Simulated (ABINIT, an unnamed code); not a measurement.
# Do two plane-wave codes agree on ZnGa2S4 (P-42m)?, part 2 of 2

Aim: repeat a many-body step on ZnGa2S4 (P-42m) in a second program.

ABINIT 10.8.3 and the unnamed code; LDA and many-body steps on it, plane waves. Known limits of the many-body steps: not at the basis limit; no spin-orbit coupling; coarse k mesh.

So far. Step 4 (ABINIT, norm-conserving, Godby-Needs plasmon pole): The gap on the mesh goes from 1.82 eV to 3.25 eV, a correction of +1.42 eV. Step 5 (unnamed code, norm-conserving, Godby-Needs plasmon pole): Against G0W0 in ABINIT (2×2×2 mesh, 177 bands, screening to 141.5 eV, Godby-Needs plasmon pole), the gap moves by −0.012 eV.

**6. The unnamed code, PAW, contour deformation**

This step: G0W0 on LDA, plane waves, PAW.

Contents of input.yaml:

```yaml
crystal:
  lattice:
    - [5.19452392, 0.0, 0.0]
    - [0.0, 5.19452392, 0.0]
    - [0.0, 0.0, 5.36869414]
  atoms:
    - { symbol: Zn, position: [0.0, 0.0, 0.0] }
    - { symbol: Ga, position: [0.0, 0.5, 0.5] }
    - { symbol: Ga, position: [0.5, 0.0, 0.5] }
    - { symbol: S, position: [0.73767462, 0.73767462, 0.24475607] }
    - { symbol: S, position: [0.26232538, 0.26232538, 0.24475607] }
    - { symbol: S, position: [0.26232538, 0.73767462, 0.75524393] }
    - { symbol: S, position: [0.73767462, 0.26232538, 0.75524393] }
kpoints:
  mp_grid: { grid: [2, 2, 2] }
hamiltonian:
  xc: lda
scf:
  occupations: { method: fixed }
gw:
  n_empty_bands: 134
  ecut_chi: 141.5
  qp_bands: [v2, c2]
  qp_kpoints: [[0.0, 0.0, 0.0]]
  screening: { model: contour_deformation }
```

The run is started by

```sh
dft run input.yaml --threads 4 --pin off --max-ram 18432MiB --backend cpu --events-out ev --progress --plain --runs-dir out
```

Numbers of over 12 decimals in the logs are rounded to 6 here.

The program printed:

```text
[...]
Crystal: 7 atoms, lattice volume = 144.864 Å³
Basis set: ecut = 420 eV, 2841 PW (Γ)
Bands: 38, of which v1, the nominal top of the filled ones, is band 31 counted from 1 (30 counted from 0)
Symmetry: 8 space group operations
[...]
k-points: 6 of 8
[...]
SCF iter   1: F=—  HF=-14143.216041 eV  |F-HF|=—  |Δ(HF+E_count)|=         —  Δρ=5.91e-3  dr2=4.41e-2  ethr=1.77e-3  ⟨swp⟩=4.3  Hψ=784  notcnv=0  defer=28
[...]
SCF iter   8: F=-14143.201974 eV  HF=-14143.201974 eV  |F-HF|=4.93e-9  |Δ(HF+E_count)|=   8.07e-8  Δρ=2.51e-6  dr2=1.01e-8  ethr=1.61e-10  ⟨swp⟩=8.0  Hψ=727  notcnv=0
SCF 1 converged in 8 iterations: F = -14143.201974 eV  dr2 = 1.01e-8
[...]
NSCF: frozen V_eff on 6 k-points
G₀W₀ screening: q 1/6
[... further progress lines ...]
SCF converged after 8 iterations
Free energy (F): -14143.201974 eV
[...]
Internal energy: -14143.201974 eV  (E = F + TS)
E sigma→0 (E₀):  -14143.201974 eV
Fermi energy:    5.300565 eV
[...]
--- Band table (eV; the first three rows and the last of 6) ---
  k-point 0: bands = [... 27 lower, 3.7550, 5.1695, 5.3006, 5.3006, 7.1066, 7.9576, 8.1334, 8.3043, ... 3 higher]
  k-point 1: bands = [... 27 lower, 3.3697, 3.4102, 4.6742, 4.6742, 8.6589, 8.6849, 9.9918, 10.4013, ... 3 higher]
  k-point 2: bands = [... 27 lower, 3.7343, 3.7405, 4.2997, 4.5088, 9.0916, 9.1498, 9.4363, 10.0985, ... 3 higher]
  k-point 5: bands = [... 27 lower, 4.2973, 4.8871, 5.1405, 5.1405, 7.4417, 7.4417, 8.4503, 10.7183, ... 3 higher]
--- G₀W₀: contour deformation, 6 samples at zero and on the imaginary axis and 1 off it, 8 q-points, 134 empty bands' worth ---
[...]
0    30      5.3006   -20.0402     2.7163   -17.0556  0.7435     5.0307     5.0323  root
     0    31      5.3006   -20.0402     2.7163   -17.0556  0.7435     5.0307     5.0323  root
     0    32      7.1066   -10.0730    -3.9029   -14.9492  0.7705     8.1057     8.0799  root
     0    33      7.9576    -9.2747    -3.7817   -14.0044  0.7722     8.9303     8.9056  root
```

The job ended after 11 s (4 threads of Arm Neoverse V2, shared host; peak memory 0.66 GiB; 40 s of CPU time).

Numbers from this step:

```yaml
g0w0_gap_on_the_points_computed: 3.048 eV
starting_gap_on_the_mesh: 1.806 eV
z_at_the_valence_top: 0.7435
z_at_the_conduction_bottom: 0.7705
k_of_the_valence_top: 0, 0, 0
k_of_the_conduction_bottom: 0, 0, 0
gap_by_the_linearised_equation: 3.075 eV
```

Against G0W0 in ABINIT (2×2×2 mesh, 177 bands, screening to 141.5 eV, Godby-Needs plasmon pole), the gap moves by −0.197 eV.

**7. The unnamed code, norm-conserving, contour deformation**

This step: G0W0 on LDA, plane waves, norm-conserving pseudopotentials.

input.yaml: that of step 6 with these lines changed.

```diff
@@ -17,2 +17,3 @@
   xc: lda
+  pseudopotentials: { kind: nc, accuracy: stringent }
 scf:
@@ -25 +26,4 @@
   screening: { model: contour_deformation }
+  pair_densities: pseudo
+basis:
+  ecutwfc: 1224.51
```

The program printed:

```text
[...]
Crystal: 7 atoms, lattice volume = 144.864 Å³
Basis set: ecut = 1224.51 eV, 14063 PW (Γ)
Bands: 52, of which v1, the nominal top of the filled ones, is band 43 counted from 1 (42 counted from 0)
Symmetry: 8 space group operations
[...]
k-points: 6 of 8
[...]
k-point 5: bands = [... 39 lower, 5.3523, 5.9412, 6.1957, 6.1957, 8.4933, 8.4933, 9.5069, 11.7791, ... 5 higher]
[...]
0    42      6.3556   -17.5777     2.7239   -14.2701  0.7425     5.7636     5.7719  root
     0    43      6.3556   -17.5777     2.7239   -14.2701  0.7425     5.7636     5.7719  root
     0    44      8.1594    -8.0998    -3.8830   -12.7687  0.7694     8.9602     8.9453  root
     0    45      9.0088    -8.0146    -3.7645   -12.5882  0.7720     9.8343     9.8179  root
[key lines of the parts left out:]
SCF converged after 8 iterations
Free energy (F): -20387.141592 eV
Fermi energy:    6.355639 eV
```

It took 26 s on 4 threads; peak memory 1.6 GiB; 1.7 min of CPU time.

This step gave:

| Property | Result |
| --- | --- |
| G0W0 gap on the points computed | 3.173 eV |
| starting gap on the mesh | 1.804 eV |
| k of the valence top | 0, 0, 0 |
| k of the conduction bottom | 0, 0, 0 |
| gap by the linearised equation | 3.197 eV |

Against G0W0 in the unnamed code (2×2×2 mesh, 165 bands, screening to 141.5 eV, contour deformation), the gap moves by +0.126 eV.

**8. The runs together**

Times are wall times on the hardware named with each run, good to a factor of about two. A run's time includes the screening step that it read.

```tsv
run	mesh	bands	screening cutoff (eV)	DFT gap (eV)	gap on the mesh (eV)	direct (eV)	ε∞ used	time
ABINIT, norm-conserving, Godby-Needs plasmon pole	2×2×2	177	141.5	1.823	3.245	3.245	9.45	-
unnamed code, norm-conserving, Godby-Needs plasmon pole	2×2×2	177	141.5	1.804	3.233	-	9.46	22 s
unnamed code, PAW, contour deformation	2×2×2	165	141.5	1.806	3.048	-	9.46	11 s
unnamed code, norm-conserving, contour deformation	2×2×2	177	141.5	1.804	3.173	-	9.46	26 s
```

**9. Summary of results**

- ABINIT, norm-conserving, Godby-Needs plasmon pole: 3.245 eV
- unnamed code, norm-conserving, Godby-Needs plasmon pole: 3.233 eV
- unnamed code, PAW, contour deformation: 3.048 eV
- unnamed code, norm-conserving, contour deformation: 3.173 eV
- known limits: not at the basis limit; no spin-orbit coupling; coarse k mesh

**Reading.** The unnamed code, norm-conserving, Godby-Needs plasmon pole lies −0.012 eV from ABINIT, norm-conserving, Godby-Needs plasmon pole; the starts differ by −0.020 eV and the shifts by +0.007 eV. The unnamed code solves the quasiparticle equation for its root while ABINIT linearises it; linearised, the unnamed code gives 3.240 eV, −0.005 eV from ABINIT. The unnamed code, PAW, contour deformation lies −0.197 eV from ABINIT, norm-conserving, Godby-Needs plasmon pole; the starts differ by −0.017 eV and the shifts by −0.180 eV. The unnamed code solves the quasiparticle equation for its root while ABINIT linearises it; linearised, the unnamed code gives 3.075 eV, −0.170 eV from ABINIT. The unnamed code, norm-conserving, contour deformation lies −0.072 eV from ABINIT, norm-conserving, Godby-Needs plasmon pole; the starts differ by −0.020 eV and the shifts by −0.052 eV. The unnamed code solves the quasiparticle equation for its root while ABINIT linearises it; linearised, the unnamed code gives 3.197 eV, −0.048 eV from ABINIT. Rows with PAW differ in potentials and in the treatment of core-valence exchange; only pairs with norm-conserving files and the same frequency model test the programs themselves. The unnamed code builds its density on the GW mesh itself and its time holds the whole chain; ABINIT read a density from a denser mesh. Bands and cutoff are finite, so the gap is not at the basis limit. The miss can reach some tenths of an eV and take either sign; the mesh is an error of its own. In the G0W0 runs levels were corrected at 1 k point alone, so a gap called «on the mesh» is the least over those, and an edge elsewhere would be missed. The 2×2×2 mesh is coarse for this cell (its supercell is 10 Å along the shortest edge). The RPA ε∞ on it, from the LDA start, is 9.29 and 9.55; such meshes misread the long-range screening, most where the gap is narrow. The many-body steps are scalar-relativistic: spin-orbit coupling is not in them.

[Paths, hosts, dates, memory and timing lines, banners, echoed tables and standing remarks are left out of the program output.]

[Logs are printed without paths, hosts, clocks, repeated set-up lines and the standing remarks that a program may print on its own settings, such as how far it seeks lower states.]

[Runs of the session that timed out or met a known fault of the program may be left out.]

[Hosts, paths, dates, database ids (printed as entryN), source tags and the programs' standing remarks are cut or masked in the printed files.]

[G0W0 gaps are taken among the corrected bands and points alone; a level outside them can change the order at an edge.]

[Where the unnamed code stands beside ABINIT at settings called matched, ABINIT's density can come from a denser mesh and the files from another edition; pairs whose starting gaps differed by over 0.03 eV were left out, so agreement reads better than it is.]
